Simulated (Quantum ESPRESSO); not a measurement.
# GaP (F-43m): zone-centre phonons

Which modes does GaP (F-43m) have at the zone centre?

Program: Quantum ESPRESSO 7.5. Level of theory: DFT LDA, scalar-relativistic, plane waves, PseudoDojo norm-conserving pseudopotentials. Results are calculated unless marked as measured.

The experiments to compare with:

“Temperature dependence of the optical phonon reflection band in GaP” (2021, arxiv:2105.06662) quotes from earlier work for GaP, zinc blende (literature value (Ref. 21), 300 K): Raman mode (TO at Gamma) 367.3 cm⁻¹; infrared mode (TO at Gamma) 366.3 ± 0.3 cm⁻¹.

This is a report of a sequence of runs, with most program output left out.

## (1) Set-up

Symmetry: F-43m, No. 216, cubic system. The conventional cell has a = 5.451 Å, b = 5.451 Å, c = 5.451 Å, α = 90.00°, β = 90.00°, γ = 90.00°. Ga has 4 P at 2.36 Å nearest. Nearest to P lie 4 Ga at 2.36 Å. Farther neighbours are not listed.

Coordinates:

```cif
data_structure
_symmetry_space_group_name_H-M 'P 1'
_symmetry_Int_Tables_number 1
_cell_length_a 3.8541
_cell_length_b 3.8541
_cell_length_c 3.8541
_cell_angle_alpha 60.000
_cell_angle_beta 60.000
_cell_angle_gamma 60.000
_cell_volume 40.48
loop_
_atom_site_label
_atom_site_type_symbol
_atom_site_fract_x
_atom_site_fract_y
_atom_site_fract_z
_atom_site_occupancy
Ga1 Ga 0.00000 0.00000 0.00000 1
P2 P 0.25000 0.25000 0.25000 1
```

## (2) A first look

Before anything dear is run, a loose run with smearing shows whether this is a metal and how far the cell is from rest.

probe.in reads:

```
&CONTROL
  calculation = 'scf'
  prefix      = 'x'
  outdir      = './tmp'
  pseudo_dir  = './pseudo'
  tprnfor     = .true.
  tstress     = .true.
  verbosity   = 'high'
/
&SYSTEM
  ibrav       = 2
  celldm(1)   = 10.29995224
  nat         = 2
  ntyp        = 2
  ecutwfc     = 88.0
  occupations = 'smearing'
  smearing    = 'gaussian'
  degauss     = 0.01
/
&ELECTRONS
  conv_thr         = 1.0d-07
  mixing_beta      = 0.7
  electron_maxstep = 100
/
ATOMIC_SPECIES
 Ga     69.7230  Ga.upf
 P      30.9738  P.upf
ATOMIC_POSITIONS crystal
 Ga     0.000000000   0.000000000   0.000000000
 P      0.250000000   0.250000000   0.250000000
K_POINTS automatic
 6 6 6 0 0 0
```

Launch:

```sh
> OMP_NUM_THREADS=1 mpirun -n 4 pw.x -nk 4 -in probe.in > probe.out
```

Elapsed: 3.7 s, on 4 MPI ranks of Arm Neoverse V1, shared host.

Numbers from this step:

```yaml
volume_per_atom: 20.24 Å³
pressure: -2.889 GPa
gap_on_the_k_mesh: 1.498 eV
```

A gap of 1.5 eV opens on this mesh, so the crystal is taken as an insulator; the start stands at -2.9 GPa.

## (3) Relaxing the cell and atoms

The relaxation runs at a cutoff a fifth above that of the response, since stress converges more slowly with the basis than frequencies do. Forces and stress are brought to rest with tight thresholds.

relax.in reads:

```
&CONTROL
  calculation   = 'vc-relax'
  prefix        = 'x'
  outdir        = './tmp'
  pseudo_dir    = './pseudo'
  tprnfor       = .true.
  tstress       = .true.
  forc_conv_thr = 2.0d-05
  etot_conv_thr = 1.0d-07
  nstep         = 40
/
&SYSTEM
  ibrav       = 2
  celldm(1)   = 10.29995224
  nat         = 2
  ntyp        = 2
  ecutwfc     = 106
  occupations = 'fixed'
  nbnd        = 11
/
&ELECTRONS
  conv_thr         = 1.0d-11
  mixing_beta      = 0.7
  electron_maxstep = 100
/
&IONS
/
&CELL
  press_conv_thr = 0.2
/
ATOMIC_SPECIES
 Ga     69.7230  Ga.upf
 P      30.9738  P.upf
ATOMIC_POSITIONS crystal
 Ga     0.000000000   0.000000000   0.000000000
 P      0.250000000   0.250000000   0.250000000
K_POINTS automatic
 8 8 8 0 0 0
```

Launch:

```sh
> OMP_NUM_THREADS=1 mpirun -n 4 pw.x -nk 4 -in relax.in > relax.out
```

Wall time 44 s (4 MPI ranks).

Relaxation path:

| step | energy less that of the first step (eV) | largest force (eV/Å) | pressure (GPa) | volume (Å³) |
| --- | --- | --- | --- | --- |
| 1 | 0.0000 | 0.0000 | -2.92 | 40.48 |
| 2 | -0.0087 | 0.0000 | -1.73 | 39.88 |
| 3 | -0.0131 | 0.0000 | 0.12 | 39.04 |
| 4 | -0.0131 | 0.0000 | 0.00 | 39.09 |
| 5 | -0.0131 | 0.0000 | 0.00 | 39.09 |
| 6 | -0.0130 | 0.0000 | 0.00 | 39.09 |

| conventional cell, symmetrised | before | after | change |
| --- | --- | --- | --- |
| a (Å) | 5.451 | 5.387 | -1.2 % |
| b (Å) | 5.451 | 5.387 | -1.2 % |
| c (Å) | 5.451 | 5.387 | -1.2 % |
| volume (Å³/atom) | 20.24 | 19.54 | -3.4 % |

Final coordinates:

```cif
data_structure
_symmetry_space_group_name_H-M 'P 1'
_symmetry_Int_Tables_number 1
_cell_length_a 3.8094
_cell_length_b 3.8094
_cell_length_c 3.8094
_cell_angle_alpha 60.000
_cell_angle_beta 60.000
_cell_angle_gamma 60.000
_cell_volume 39.09
loop_
_atom_site_label
_atom_site_type_symbol
_atom_site_fract_x
_atom_site_fract_y
_atom_site_fract_z
_atom_site_occupancy
Ga1 Ga 0.00000 0.00000 0.00000 1
P2 P 0.25000 0.25000 0.25000 1
```

The last row of the table of steps is pw.x's closing run on a basis chosen anew for the final cell, so its energy can jump.

Read from the output:

| Quantity | Value |
| --- | --- |
| volume per atom | 19.54 Å³ |
| pressure | 0 GPa |
| gap on the k-mesh | 1.438 eV |

The volume changes by -3.4 % from the cell with which this run began.

## (4) Ground state

Perturbation theory inherits every error of the wavefunctions, so the threshold is set near the limit of the arithmetic. With a gap, occupations are fixed, which also allows the response to an electric field.

scf.in reads:

```
&CONTROL
  calculation = 'scf'
  prefix      = 'x'
  outdir      = './tmp'
  pseudo_dir  = './pseudo'
  tprnfor     = .true.
  tstress     = .true.
/
&SYSTEM
  ibrav       = 2
  celldm(1)   = 10.18056104
  nat         = 2
  ntyp        = 2
  ecutwfc     = 88.0
  occupations = 'fixed'
  nbnd        = 11
/
&ELECTRONS
  conv_thr         = 1.0d-12
  mixing_beta      = 0.7
  electron_maxstep = 100
/
ATOMIC_SPECIES
 Ga     69.7230  Ga.upf
 P      30.9738  P.upf
ATOMIC_POSITIONS crystal
 Ga     0.000000000   0.000000000   0.000000000
 P      0.250000000   0.250000000   0.250000000
K_POINTS automatic
 8 8 8 0 0 0
```

Launch:

```sh
> OMP_NUM_THREADS=1 mpirun -n 4 pw.x -nk 4 -in scf.in > scf.out
```

Wall time 8.7 s (4 MPI ranks); 34 s of CPU time.

Numbers from this step:

```yaml
pressure: 0.001 GPa
```

The cell stands at 0.001 GPa, close enough for phonons.

## (5) Linear response at Γ

At q = 0 one unit cell holds all displacements; symmetry groups them into irreducible representations that are solved one by one. The response to a field gives ε∞ and the Born charges, which polar modes need.

ph.in reads:

```
phonons
&INPUTPH
  prefix = 'x'
  outdir = './tmp'
  fildyn = 'g.dyn'
  tr2_ph = 1.0d-18
  epsil  = .true.
/
0.000000000000 0.000000000000 0.000000000000
```

Launch:

```sh
> OMP_NUM_THREADS=1 mpirun -n 4 ph.x -nk 4 -in ph.in > ph.out
```

The job ended after 3.5 min (4 MPI ranks; 14 min of CPU time).

This step gave:

```yaml
miss_of_the_charge_sum_rule: 0.1193 e
largest_acoustic_frequency_at_the_zone_centre_before_the_sum_rule: 3.14 cm⁻¹
highest_optical_zone_centre_mode_no_lo_to_term: 365.3 cm⁻¹
lowest_optical_zone_centre_mode: 365.3 cm⁻¹
mean_high_frequency_dielectric_constant: 11.59
largest_born_charge_in_size_third_of_the_trace: 2.160 e
```

Born charge (rows field, columns displacement), before the sum rule (e), principal values of the symmetric part by kind of site:

| atom | atoms with these values | low | middle | high | mean |
| --- | --- | --- | --- | --- | --- |
| Ga1 | 1 | 2.04 | 2.04 | 2.04 | 2.04 |
| P2 | 1 | -2.16 | -2.16 | -2.16 | -2.16 |

In full for Ga1:

```
2.04 0.00 0.00
0.00 2.04 0.00
0.00 0.00 2.04
```

High-frequency dielectric tensor:

```
11.59  0.00  0.00
 0.00 11.59  0.00
 0.00  0.00 11.59
```

The acoustic modes at Γ come out as far as 3.1 cm⁻¹ from zero, where they should vanish, a small numerical error; the Born charges miss their sum rule by 0.12 e, too much: mesh or cutoff is short for the field response.

## (6) Modes with the sum rule

A rigid shift of the crystal must cost nothing, but grids and finite bases break this; the acoustic sum rule is imposed before the matrix is diagonalised again. With Born charges the intensities follow, and the static dielectric tensor.

dynmat.in reads:

```
&INPUT
  fildyn = 'g.dyn'
  asr    = 'simple'
  fileig = 'dynmat.eig'
  lperm  = .true.
/
```

Launch:

```sh
> dynmat.x -in dynmat.in > dynmat.out
```

It took 0.45 s on 1 thread.

This step gave:

```
mean static dielectric constant : 13.53
```

Unit eigenvectors of the mass-weighted matrix after the sum rule; no LO-TO term. The modes at Γ (shares of kinetic energy by element, %):

| mode | frequency (cm⁻¹) | symmetry | Ga % | P % |
| --- | --- | --- | --- | --- |
| 1 | 0.0 | acoustic | 69 | 31 |
| 2 | 0.0 | acoustic | 69 | 31 |
| 3 | 0.0 | acoustic | 69 | 31 |
| 4 | 365.3 | T2 | 31 | 69 |
| 5 | 365.3 | T2 | 31 | 69 |
| 6 | 365.3 | T2 | 31 | 69 |

Displacements in mode 6 (365.3 cm⁻¹), the largest set to 1:
```
Ga1  0.00  0.00 -0.44
P2   0.00  0.00  1.00
```

Degenerate modes summed, no LO-TO term. Lines of the infrared spectrum (strongest = 100):

| position (cm⁻¹) | lines merged | label | IR intensity, relative |
| --- | --- | --- | --- |
| 365 | 3 | T2 | 100 |

Static dielectric tensor (ions relaxed, fixed cell):

```
13.53  0.00  0.00
 0.00 13.53  0.00
 0.00  0.00 13.53
```

The rule moves no optical mode by more than 0.1 cm⁻¹.

## (7) Modes along a direction of q (1 0 0)

A longitudinal polar mode sets up a macroscopic field that stiffens it; the term hangs on the direction from which q goes to zero.

dynmat.in reads:

```
&INPUT
  fildyn = 'g.dyn'
  asr    = 'simple'
  fileig = 'dynmat.eig'
  q(1)   = 1.0
  q(2)   = 0.0
  q(3)   = 0.0
/
```

Launch:

```sh
> dynmat.x -in dynmat.in > dynmat.out
```

Wall time 0.44 s (1 thread).

This step gave:

* highest mode moved by the LO-TO term: 394.7 cm⁻¹

Zone-centre frequencies as printed; negative means imaginary. Modes:

| mode | frequency (cm⁻¹) |
| --- | --- |
| 1 | 0 |
| 2 | 0 |
| 3 | 0 |
| 4 | 365.3 |
| 5 | 365.3 |
| 6 | 394.7 |

The field moves one mode, from 365 to 395 cm⁻¹; the others stay.

## (8) What came out

```json
{
 "space group after relaxation": "F-43m",
 "volume per atom": "19.5 Å³",
 "gap on the k-mesh": "1.44 eV",
 "highest optical zone-centre mode (no LO-TO term)": "365.3 cm⁻¹",
 "highest mode moved by the LO-TO term (probably not converged in the k mesh)": "394.7 cm⁻¹",
 "mean high-frequency dielectric constant (probably not converged in the k mesh)": "11.6",
 "largest Born charge in size (third of the trace) (probably not converged in the k mesh)": "2.16 e",
 "mean static dielectric constant (probably not converged in the k mesh)": "13.5",
 "imaginary optical modes at the zone centre (no q mesh in this session)": "none"
}
```

What this shows: At the LDA level the optical modes of GaP (F-43m) at the zone centre (no LO-TO term) lie at 365 cm⁻¹. Along the directions run, the highest mode that the macroscopic field moves lies at 395 cm⁻¹. Lattice motion raises the mean dielectric constant from 11.59 to 13.53. The Born charges miss their sum rule by 0.12 e, a sign that the k mesh or the cutoff is short for the field response. ε∞, the Born charges and what follows from them are probably not converged in the k mesh. The Lyddane-Sachs-Teller relation holds: (ωLO/ωTO)² is 1.17 and ε₀/ε∞ is 1.17. These are harmonic frequencies at zero temperature: anharmonic shifts and linewidths and thermal expansion are left out.

Comparison with the measured values:

| quantity | measured | LDA PseudoDojo norm-conserving, Quantum ESPRESSO |
| --- | --- | --- |
| Raman mode, TO at Gamma (cm⁻¹) | 367.3 | 365 (-0.5 %) |
| infrared mode, TO at Gamma (cm⁻¹) | 366.3 | 365 (-0.3 %) |

Measured values from arxiv:2105.06662 (2021).

How well it matches: The Raman mode is off by -0.5 %: good agreement. The infrared mode is off by -0.3 %: good agreement. The grades are ours: good and fair within 3 and 7 % for the Raman mode and 3 and 7 % for the infrared mode. Zero-point motion and thermal expansion (measured at up to 300 K) are not in the computed Raman mode and infrared mode. Limits of convergence are named above.

[Host names and launcher messages were left out of these logs when they were recorded.]

[Logs are printed without paths, hosts, clocks, repeated set-up lines and the standing remarks that a program may print on its own settings, such as how far it seeks lower states.]

[Hosts, paths, dates, database ids (printed as entryN), source tags and the programs' standing remarks are cut or masked in the printed files.]
